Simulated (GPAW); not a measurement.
## Ti K-edge XANES of LiTiFeO4 (P1)

What does one-electron theory with a core hole give for the Ti K edge of LiTiFeO4 (P1)?

Main program and level: GPAW 26.7.0; X-ray absorption from dipole matrix elements to empty bands, plane-wave PAW LDA+U.

**1. Set-up**

The structure is triclinic, space group P1 (No. 1). Conventional cell: a = 3.953 Å, b = 3.991 Å, c = 5.444 Å, α = 111.45°, β = 111.21°, γ = 90.02°. Fe has 6 O at 2.01 to 2.10 Å nearest. Nearest to Ti lie 6 O at 1.83 to 2.16 Å. Nearest to O lie 2 Ti at 1.83 to 2.16 Å and 1 Fe at 2.10 Å. Nearest to O lie 1 Ti at 1.99 Å and 2 Li at 2.00 Å and 2 Fe at 2.02 Å. Nearest to O lie 2 Ti at 1.97 to 2.05 Å and 1 Fe at 2.05 Å and 1 Li at 2.33 Å. O has 1 Ti at 1.98 Å and 2 Fe at 2.01 to 2.02 Å and 2 Li at 2.05 to 2.07 Å nearest. Farther neighbours and most contacts between anions are not listed.

**2. Ground state of the crystal**

A plain self-consistent run shows whether there is a gap and which moments survive; both decide the set-up of the core-hole run.

Input file scf.py:

```python
import numpy as np
from ase import Atoms
from ase.parallel import parprint, paropen
from gpaw import GPAW, PW, FermiDirac, Mixer, MixerDif, setup_paths
from gpaw.test import gen
setup_paths.insert(0, '.')
gen('Ti', name='nch1s', xcname='LDA', corehole=(1, 0, 0), write_xml=True)
from gpaw.mpi import world
world.barrier()

atoms = Atoms('FeTiO4Li',
    cell=[[3.95293912, 0, 0],
     [-0.00154276, 3.99059173, 0],
     [-1.96970056, -1.99111148, 4.66820179]],
    scaled_positions=[[0.968259, 0.009408, 0.019575],
     [0.765585, 0.25914, 0.533233],
     [0.192112, 0.235381, 0.470005],
     [0.511562, 0.053979, 0.108028],
     [0.755572, 0.792342, 0.580481],
     [0.938641, 0.47881, 0.956821],
     [0.499221, 0.539988, 0.081857]],
    magmoms=[4.0, 0.0, 0.0, 0.0, 0.0, 0.0, 0.0],
    pbc=True)
atoms.calc = calc = GPAW(legacy_gpaw=True, mode=PW(500, force_complex_dtype=True), xc='LDA', setups={'Fe': ':d,4.3', 1: 'nch1s'},
    kpts={'size': (4, 4, 3), 'gamma': True}, occupations=FermiDirac(0.05),
    charge=0, mixer=MixerDif(0.05, 8, 50), maxiter=150,
    convergence={'density': 0.0001, 'eigenstates': 1e-6}, txt='scf.txt')
energy = atoms.get_potential_energy() + calc.get_reference_energy()
ef = calc.get_fermi_level()
out = dict(energy=energy, fermi=ef, forces=atoms.get_forces().tolist(), magmoms=atoms.get_magnetic_moments().tolist())
parprint(f'all-electron energy {energy:.4f} eV, Fermi level {ef:.4f} eV')
ev = np.array([[calc.get_eigenvalues(k, s) for k in range(len(calc.get_ibz_k_points()))] for s in range(calc.get_number_of_spins())])
out['homo'], out['lumo'], out['counts'] = ev[ev < ef].max(), ev[ev > ef].min(), sorted(set((ev < ef).sum((0, 2)).tolist()))
out['filled'] = (ev[:, 0] < ef).sum(1).tolist()
import json
with paropen('out.json', 'w') as f:
    json.dump(out, f)
```

The run is started by

```console
OMP_NUM_THREADS=1 mpirun -n 2 gpaw python scf.py
```

Numbers of over 12 decimals in the logs are rounded to 6 here.

Log:

```text
Input parameters:
  convergence: {density: 0.0001,
                eigenstates: 1e-06}
  kpts: {gamma: True,
         size: (4, 4, 3)}
  maxiter: 150
  mixer: {backend: pulay,
          beta: 0.05,
          method: difference,
          nmaxold: 8,
          weight: 50}
  mode: {ecut: 500.0,
         force_complex_dtype: True,
         name: pw}
  occupations: {fixmagmom: False,
                name: fermi-dirac,
                width: 0.05}
  setups: {1: nch1s,
           Fe: :d,4.3}

Initialize ...

[... PAW data sets ...]

Reference energy: -66043.129493  # eV

Spin-polarized calculation.
Initial magnetic moment: 4.000000

[... convergence settings ...]
Symmetries present (total): 1
  [... symmetry matrices ...]

48 k-points: 4 x 4 x 3 Monkhorst-Pack grid + [1/8,1/8,0.000000]
26 k-points in the irreducible part of the Brillouin zone
       k-points in crystal coordinates                weights
   0:     0.00000000    0.00000000    0.00000000          1/48
   1:     0.00000000    0.00000000    0.33333333          2/48
   2:     0.00000000    0.25000000   -0.33333333          2/48
   3:     0.00000000    0.25000000    0.00000000          2/48
   4:     0.00000000    0.25000000    0.33333333          2/48
   5:     0.00000000    0.50000000    0.00000000          1/48
   6:     0.00000000    0.50000000    0.33333333          2/48
   7:     0.25000000   -0.25000000   -0.33333333          2/48
   8:     0.25000000   -0.25000000    0.00000000          2/48
   9:     0.25000000   -0.25000000    0.33333333          2/48
          ...
  25:     0.50000000    0.50000000    0.33333333          2/48

Wave functions: Plane wave expansion
  Cutoff energy: 500.000 eV
  Number of coefficients (min, max): 1856, 1882
  Pulay-stress correction: 0.000000 eV/Ang^3 (de/decut=0.000000)
  Using FFTW library
  Wavefunction extrapolation:
    Improved wavefunction reuse through dual PAW basis

Occupation numbers: Fermi-Dirac:
  width: 0.0500  # eV

Eigensolver
   Davidson(niter=2)

Densities:
  Coarse grid: 21*21*30 grid
  Fine grid: 42*42*60 grid
  Total Charge: 0.000000

Density mixing:
  Method: difference
  Backend: pulay
  Linear mixing parameter: 0.05
  old densities: 8
  Width of damping distribution: 1.1
  Damping of long wavelength oscillations: 50

[... Hamiltonian set-up ...]
Number of atoms: 7
Number of atomic orbitals: 42
Number of bands in calculation: 34
Number of valence electrons: 45
Bands to converge: occupied

... initialized

Initializing position-dependent things.

Density initialized from atomic densities
Creating initial wave functions:
  34 bands from LCAO basis set

            O
              O
             Ti
       O
              Li
            O    Fe

Atomic positions and initial magnetic moments

Positions:
   0 Fe     3.788897   -0.001433    0.091380    ( 0.0000,  0.0000,  4.0000)
   1 Ti     1.975602   -0.027604    2.489239    ( 0.0000,  0.0000,  0.0000)
   2 O     -0.166725    0.003477    2.194078    ( 0.0000,  0.0000,  0.0000)
   3 O      1.809307    0.000312    0.504297    ( 0.0000,  0.0000,  0.0000)
   4 O      1.842134    2.006111    2.709802    ( 0.0000,  0.0000,  0.0000)
   5 O      1.825001    0.005598    4.466634    ( 0.0000,  0.0000,  0.0000)
   6 Li     1.811323    1.991885    0.382125    ( 0.0000,  0.0000,  0.0000)

Unit cell:
           periodic     x           y           z      points  spacing
  1. axis:    yes    3.952939    0.000000    0.000000    21     0.1734
  2. axis:    yes   -0.001543    3.990592    0.000000    21     0.1748
  3. axis:    yes   -1.969701   -1.991111    4.668202    30     0.1556

  Lengths:   3.952939   3.990592   5.443928
  Angles:  111.445075 111.211768  90.022151

Effective grid spacing dv^(1/3) = 0.1772

iter:   1   -62.783377                   +4.0068
iter:   2   -60.823995   -1.14  -0.89    +4.7020
iter:   3   -55.971008   -0.52  -0.95    +4.9745
iter:   4   -56.145546   -1.85  -1.33    +4.9066
iter:   5   -56.102714   -1.88  -1.26    +4.9241
iter:   6   -55.952806   -1.44  -1.43    +4.9657
iter:   7   -55.524962   -2.35  -1.82    +4.9506
iter:   8   -55.718709   -1.43  -1.92    +4.9913
iter:   9   -55.801010   -2.92  -2.08    +4.9948
iter:  10   -55.808560   -3.47  -2.05    +4.9983
iter:  11   -55.759379   -3.10  -2.12    +5.0003
iter:  12   -55.764079   -4.25  -2.35    +4.9996
iter:  13   -55.768027c  -4.37  -2.33    +4.9996
iter:  14   -55.756952c  -4.19  -2.36    +4.9999
iter:  15   -55.758641c  -4.73  -2.47    +4.9998
iter:  16   -55.745979c  -4.02  -2.43    +5.0000
iter:  17   -55.742041c  -3.83  -2.74    +5.0000
iter:  18   -55.746457c  -4.02  -2.93    +5.0000
iter:  19   -55.743584c  -4.63  -2.72    +5.0000
[...]
iter:  26   -55.741596c  -5.48  -3.69    +5.0000
iter:  27   -55.741770c  -5.25  -3.33    +5.0000
iter:  28   -55.741838c  -6.57c -3.55    +5.0000
iter:  29   -55.741736c  -6.04c -3.46    +5.0000
iter:  30   -55.741630c  -5.41  -3.59    +5.0000
iter:  31   -55.741624c  -6.31c -4.11c   +5.0000

Converged after 31 iterations.

Dipole moment: (9.452131, -7.204345, -0.441062) |e|*Ang

Total magnetic moment: (0.000000, 0.000000, 4.999999)
Local magnetic moments:
   0 Fe ( 0.000000,  0.000000,  4.203041)
   1 Ti ( 0.000000,  0.000000,  0.020558)
   2 O  ( 0.000000,  0.000000,  0.073372)
   3 O  ( 0.000000,  0.000000,  0.131752)
   4 O  ( 0.000000,  0.000000,  0.090946)
   5 O  ( 0.000000,  0.000000,  0.135448)
   6 Li ( 0.000000,  0.000000,  0.001051)

Energy contributions relative to reference atoms: (reference = -66043.129493)

Kinetic:        +38.657652
Potential:      -41.167427
External:        +0.000000
XC:             -53.516194
Entropy (-ST):   -0.000000
Local:           +0.284345
SIC:             +0.000000
--------------------------
Free energy:    -55.741624
Extrapolated:   -55.741624

Spin contamination: 0.008192 electrons
Showing only first 2 kpts
                      Up                     Down
 Kpt  Band  Eigenvalues  Occupancy  Eigenvalues  Occupancy
  0    20      2.51079    1.00000      5.51817    0.00001
  0    21      2.55465    1.00000      6.31813    0.00000
  0    22      3.13944    1.00000      6.45361    0.00000
  0    23      3.15431    1.00000      6.54727    0.00000

  1    20      2.30621    1.00000      5.59162    0.00000
  1    21      2.44857    1.00000      6.15891    0.00000
  1    22      2.56630    1.00000      6.52094    0.00000
  1    23      3.13660    1.00000      6.57568    0.00000

Fermi level: 4.95041

Gap: 1.169 eV
Transition (v -> c):
  (s=0, k=25, n=24, [0.50, 0.50, 0.33]) -> (s=1, k=0, n=20, [0.00, 0.00, 0.00])
Direct/indirect transitions are different
Direct gap: 2.014 eV
Transition at: (s=0->1, k=20, n=24, [0.50, 0.00, 0.33])

Forces in eV/Ang:
  0 Fe    0.00260    0.00352   -0.00142
  1 Ti    0.13515   -0.04543   -0.01098
  2 O    -0.23822   -0.00581   -0.21049
  3 O     0.05346   -0.00932    0.26731
  4 O     0.02089    0.05191    0.24442
  5 O     0.02530    0.00240   -0.29342
  6 Li    0.00487    0.00223    0.00574
Scalar-relativistic atomic LDA calculation for Ti (Titanium, Z=22)
Core hole in 1s state (1s occupation: 2.0)
600 radial gridpoints.
|------------------------------------------------|
|------------------------------------------------|
[... the atom generator's iteration count ...]

Energy contributions:
-------------------------
Kinetic:     +858.169401
XC:           -40.035523
Potential:  -1669.760805
-------------------------
Total:       -851.626927

state      eigenvalue         ekin         rmax
-----------------------------------------------
1s^2.0 :  -178.412898   235.142209        0.046
2s^2.0 :   -19.674824    40.676506        0.270
2p^6.0 :   -16.315972    39.591103        0.219
3s^2.0 :    -2.287902     8.427789        0.869
3p^6.0 :    -1.425558     7.161594        0.900
3d^2.0 :    -0.164024     3.704740        0.977
4s^2.0 :    -0.168799     0.875365        2.882
4p^0.0 :    -0.056429     0.465286        3.811
-----------------------------------------------
(units: Bohr and Hartree)

Generating PAW setup
Kinetic energy of the core from tauc = 793.509929
Cutoffs:
rc(s)=2.400
rc(p)=2.000
rc(d)=2.000
rc(vbar)=1.800
rc(comp)=2.300
rc(nct)=2.400

Kinetic energy of the core states: 789.184048
Charge: 0.0
Core electrons: 10.0
Valence electrons: 12.0
Pseudo-core charge: 0.000001
Shape function alpha=1.890
Pseudo-electron charge 6.382666
state    eigenvalue         norm
--------------------------------
3s(2) :    -2.287902     0.302066
4s(2) :    -0.168799     0.990650
3p(6) :    -1.425558     0.436626
4p(0) :    -0.056429     0.981035
3d(2) :    -0.164024     0.588737
*d    :     0.835976
--------------------------------

Diagonalizing with gridspacing h=0.050

state   all-electron     PAW
-------------------------------
3s:      -2.287902    -2.288205
3p:      -1.425558    -1.426242
3d:      -0.164024    -0.164519
*f:                    0.065395
-------------------------------
all-electron energy -66098.8711 eV, Fermi level 4.9504 eV
```

The job ended after 68 s (2 MPI ranks of Arm Neoverse V2, shared host; peak memory 0.28 GiB).

The mesh shows a gap of 1.17 eV, so the hole is first treated in a charged cell, without the excited electron.

Site moments (μB): 4.20, 0.02, 0.07, 0.13, 0.09, 0.14, 0.00.

**3. Spectrum without a core hole, Ti atom 2**

Without a hole the spectrum is the empty density of states of the right symmetry on the absorber, weighted by matrix elements. It needs only the small cell and serves as the baseline. The data set with a hole of occupation 0 only carries the core orbital.

The absorber has 1 O at 1.83 Å, 4 O at 1.97 to 2.05 Å and 1 O at 2.16 Å (distorted octahedral, site symmetry 1).

Input file xas.py:

```python
import numpy as np
from ase import Atoms
from ase.parallel import parprint, paropen
from gpaw import GPAW, PW, FermiDirac, Mixer, MixerDif, setup_paths
from gpaw.test import gen
setup_paths.insert(0, '.')
gen('Ti', name='nch1s', xcname='LDA', corehole=(1, 0, 0), write_xml=True)
from gpaw.mpi import world
world.barrier()

atoms = Atoms('FeTiO4Li',
    cell=[[3.95293912, 0, 0],
     [-0.00154276, 3.99059173, 0],
     [-1.96970056, -1.99111148, 4.66820179]],
    scaled_positions=[[0.968259, 0.009408, 0.019575],
     [0.765585, 0.25914, 0.533233],
     [0.192112, 0.235381, 0.470005],
     [0.511562, 0.053979, 0.108028],
     [0.755572, 0.792342, 0.580481],
     [0.938641, 0.47881, 0.956821],
     [0.499221, 0.539988, 0.081857]],
    magmoms=[4.0, 0.0, 0.0, 0.0, 0.0, 0.0, 0.0],
    pbc=True)
atoms.calc = calc = GPAW(legacy_gpaw=True, mode=PW(500, force_complex_dtype=True), xc='LDA', setups={'Fe': ':d,4.3', 1: 'nch1s'},
    kpts={'size': (4, 4, 3), 'gamma': True}, occupations=FermiDirac(0.02),
    charge=0, mixer=MixerDif(0.05, 8, 50), maxiter=150,
    convergence={'density': 0.0001, 'eigenstates': 1e-6}, txt='scf.txt')
energy = atoms.get_potential_energy() + calc.get_reference_energy()
ef = calc.get_fermi_level()
out = dict(energy=energy, fermi=ef, forces=atoms.get_forces().tolist(), magmoms=atoms.get_magnetic_moments().tolist())
parprint(f'all-electron energy {energy:.4f} eV, Fermi level {ef:.4f} eV')
ev = np.array([[calc.get_eigenvalues(k, s) for k in range(len(calc.get_ibz_k_points()))] for s in range(calc.get_number_of_spins())])
out['homo'], out['lumo'], out['counts'] = ev[ev < ef].max(), ev[ev > ef].min(), sorted(set((ev < ef).sum((0, 2)).tolist()))
out['filled'] = (ev[:, 0] < ef).sum(1).tolist()

from ase.units import Ha
from gpaw.xas import dipole_matrix_elements
nb = int(calc.get_number_of_electrons() / 2) + 57
top, nb = nb, nb + 8 + nb // 12
nscf = calc.fixed_density(kpts={'size': (4, 4, 3), 'gamma': True}, nbands=nb,
    convergence={'bands': top, 'eigenstates': 1e-5}, maxiter=60, txt='nscf.txt')
cell = atoms.cell.array
ops = [cell.T @ U.T @ np.linalg.inv(cell.T) for U in nscf.wfs.kd.symmetry.op_scc]
filled = [25, 20]  # bands filled in the ground state, by spin
E = np.arange(-25, 34, 0.1)
fwhm = np.interp(E, [4, 25], [0.94, 3.5])
Y, X, zero, highest = 0, 0, 1e9, 1e9
for spin in range(nscf.get_number_of_spins()):
    wfs = nscf.wfs
    A = dipole_matrix_elements(wfs.setups[1])
    eps = np.zeros((wfs.kd.nibzkpts, nb))
    d = np.zeros((3, A.shape[1], wfs.kd.nibzkpts, nb), complex)
    for kpt in wfs.kpt_u:
        if kpt.s == spin and 1 in kpt.P_ani:
            eps[kpt.k] = kpt.eps_n * Ha
            d[:, :, kpt.k] = (kpt.weight * wfs.nspins / 2) ** 0.5 * np.inner(A, kpt.P_ani[1])
    world.sum(eps)
    world.sum(d)
    T = np.einsum('amkn,bmkn->abkn', d, d.conj()).real
    T = sum(np.einsum('ai,ijkn,bj->abkn', R, T, R) for R in ops) / len(ops)
    empty = np.ones_like(eps, bool) & (np.arange(nb) >= filled[spin])
    zero, highest = min(zero, eps[empty].min()), min(highest, eps[:, top - 1].min())
    lines = [(eps, T, empty)] if spin == 0 else lines + [(eps, T, empty)]
for eps, T, empty in lines:
    f = np.einsum('aakn->akn', T).reshape(3, -1)
    x = eps.ravel() - zero
    w = np.interp(x, E, fwhm) / 2.35482
    g = np.exp(-0.5 * ((E[:, None] - x) / w) ** 2) / (w * (2 * np.pi) ** 0.5)
    Y = Y + (f * empty.ravel()) @ g.T
    X = X + (f * ~empty.ravel()) @ g.T
out.update(E=E.round(2).tolist(), xas=Y.tolist(), xes=X.tolist(), zero=zero, valid=highest - zero, nk=len(eps), nb=nb)
for i in range(0, len(E), 10):
    parprint(f'{E[i]:7.2f}', *(f'{v:10.3e}' for v in Y[:, i]))
import json
with paropen('out.json', 'w') as f:
    json.dump(out, f)
```

The run is started by

```console
OMP_NUM_THREADS=1 mpirun -n 2 gpaw python xas.py
```

Log:

```text
Input parameters:
  convergence: {density: 0.0001,
                eigenstates: 1e-06}
  kpts: {gamma: True,
         size: (4, 4, 3)}
  maxiter: 150
  mixer: {backend: pulay,
          beta: 0.05,
          method: difference,
          nmaxold: 8,
          weight: 50}
  mode: {ecut: 500.0,
         force_complex_dtype: True,
         name: pw}
  occupations: {fixmagmom: False,
                name: fermi-dirac,
[...]
3s:      -2.287902    -2.288205
3p:      -1.425558    -1.426242
3d:      -0.164024    -0.164519
*f:                    0.065395
-------------------------------
all-electron energy -66098.8711 eV, Fermi level 4.7811 eV
 -25.00 3.159e-254 4.812e-254 6.719e-254
 -24.00 1.792e-244 2.715e-244 3.786e-244
 -23.00 6.483e-235 9.759e-235 1.358e-234
 -22.00 1.496e-225 2.236e-225 3.103e-225
[...]
32.00  1.197e-06  1.502e-06  1.823e-06
  33.00  1.216e-06  1.474e-06  1.874e-06
[key lines of the parts left out:]
Converged after 34 iterations.
Dipole moment: (9.451659, -7.204187, -0.440704) |e|*Ang
Free energy:    -55.741645
Fermi level: 4.78109
```

The job ended after 2.5 min (2 MPI ranks; peak memory 0.44 GiB; 5 min of CPU time).

The Ti K spectrum, Ti atom 2, no core hole (energy from the lowest empty level; intensity scaled to a mean of 1 over the first 20 eV; polarised curves are means over the symmetry-equivalent atoms):

```
E (eV)  isotropic  ε ∥ x  ε ∥ y  ε ∥ z
  -2.0       0.00   0.00   0.00   0.00
  -1.5       0.00   0.00   0.00   0.00
  -1.0       0.00   0.00   0.00   0.00
  -0.5       0.00   0.00   0.00   0.00
   0.0       0.02   0.01   0.03   0.01
   0.5       0.07   0.06   0.10   0.05
   1.0       0.17   0.18   0.18   0.15
   1.5       0.27   0.39   0.21   0.20
   2.0       0.23   0.35   0.17   0.17
   2.5       0.13   0.20   0.10   0.08
   3.0       0.13   0.29   0.06   0.02
   3.5       0.19   0.43   0.13   0.01
   4.0       0.36   0.64   0.41   0.03
   4.5       0.57   1.07   0.51   0.12
   5.0       0.45   0.85   0.27   0.23
   5.5       0.26   0.41   0.13   0.24
   6.0       0.15   0.17   0.09   0.19
   6.5       0.15   0.11   0.12   0.22
   7.0       0.23   0.16   0.20   0.33
   7.5       0.33   0.23   0.29   0.45
   8.0       0.35   0.24   0.32   0.48
   8.5       0.31   0.21   0.30   0.43
   9.0       0.29   0.22   0.30   0.36
   9.5       0.29   0.25   0.34   0.29
  10.0       0.30   0.27   0.37   0.25
  10.5       0.31   0.28   0.37   0.27
  11.0       0.36   0.33   0.40   0.34
  11.5       0.47   0.46   0.50   0.45
  12.0       0.66   0.70   0.71   0.57
  12.5       0.91   1.06   0.99   0.67
  13.0       1.18   1.52   1.25   0.78
  13.5       1.44   2.00   1.42   0.90
  14.0       1.67   2.38   1.54   1.09
  14.5       1.86   2.54   1.69   1.35
  15.0       2.04   2.50   1.95   1.68
  15.5       2.25   2.37   2.32   2.06
  16.0       2.47   2.25   2.71   2.45
  16.5       2.66   2.17   3.00   2.81
  17.0       2.77   2.10   3.14   3.06
  17.5       2.77   2.02   3.11   3.17
  18.0       2.69   1.95   2.98   3.14
  18.5       2.56   1.89   2.77   3.03
  19.0       2.41   1.82   2.53   2.89
  19.5       2.25   1.74   2.27   2.74
  20.0       2.09   1.65   2.05   2.58
  20.5       1.94   1.56   1.88   2.39
  21.0       1.80   1.50   1.76   2.14
  21.5       1.66   1.45   1.66   1.87
  22.0       1.53   1.41   1.57   1.61
  22.5       1.41   1.37   1.48   1.39
  23.0       1.33   1.33   1.41   1.25
  23.5       1.30   1.31   1.39   1.19
  24.0       1.30   1.31   1.41   1.20
  24.5       1.34   1.31   1.45   1.25
  25.0       1.38   1.33   1.50   1.32
  25.5       1.42   1.35   1.53   1.38
  26.0       1.43   1.37   1.54   1.39
  26.5       1.43   1.39   1.52   1.36
  27.0       1.40   1.42   1.49   1.29
  27.5       1.36   1.44   1.44   1.20
  28.0       1.33   1.46   1.40   1.14
  28.5       1.33   1.48   1.37   1.13
  29.0       1.35   1.48   1.38   1.19
  29.5       1.42   1.49   1.43   1.33
  30.0       1.52   1.50   1.53   1.54
  30.5       1.65   1.51   1.66   1.78
  31.0       1.79   1.53   1.80   2.03
  31.5       1.91   1.56   1.91   2.25
  32.0       1.99   1.58   1.98   2.40
```

Main maxima below 30 eV (height): 1.6 eV (0.28), 4.6 eV (0.57), 7.9 eV (0.35), 17.2 eV (2.78) and 26.0 eV (1.43). A K edge sees empty p states. The first eV above the zero hold little dipole weight, as the lowest empty bands are of d character; the main edge, of 4p character, rises through 0.6 near 12 eV above the zero.

The same matrix elements for filled bands give the Ti K emission of Ti atom 2 (ground-state approximation; energy from the lowest empty level, largest value 1):

```
E (eV)  emission
-24.00      0.00
-23.25      0.00
-22.50      0.00
-21.75      0.00
-21.00      0.00
-20.25      0.00
-19.50      0.03
-18.75      0.29
-18.00      0.82
-17.25      0.77
-16.50      0.07
-15.75      0.00
-15.00      0.00
-14.25      0.00
-13.50      0.00
-12.75      0.00
-12.00      0.00
-11.25      0.00
-10.50      0.00
 -9.75      0.00
 -9.00      0.04
 -8.25      0.05
 -7.50      0.01
 -6.75      0.04
 -6.00      0.23
 -5.25      0.53
 -4.50      0.76
 -3.75      0.70
 -3.00      0.62
 -2.25      0.25
 -1.50      0.04
 -0.75      0.00
  0.00      0.00
  0.75      0.00
  1.50      0.00
  2.25      0.00
  3.00      0.00
```

Emission maxima: -17.6 eV (1.00) and -4.4 eV (0.77).

(Continued in part 2 of 3.)

[Banner, clock and machine lines of the logs are left out without a mark of their own.]

[Logs are printed without paths, hosts, clocks, repeated set-up lines and the standing remarks that a program may print on its own settings, such as how far it seeks lower states.]

[Hosts, paths, dates, database ids (printed as entryN), source tags and the programs' standing remarks are cut or masked in the printed files.]

[Lists of maxima count a maximum above −3 eV only where it reaches 4 % of the highest in the window and stands out from its surroundings by 2 % of it (1.5 % where it reaches 55 %); shoulders and weaker maxima are passed over, and of the rest the first, up to two pre-edge ones and the few strongest are named.]
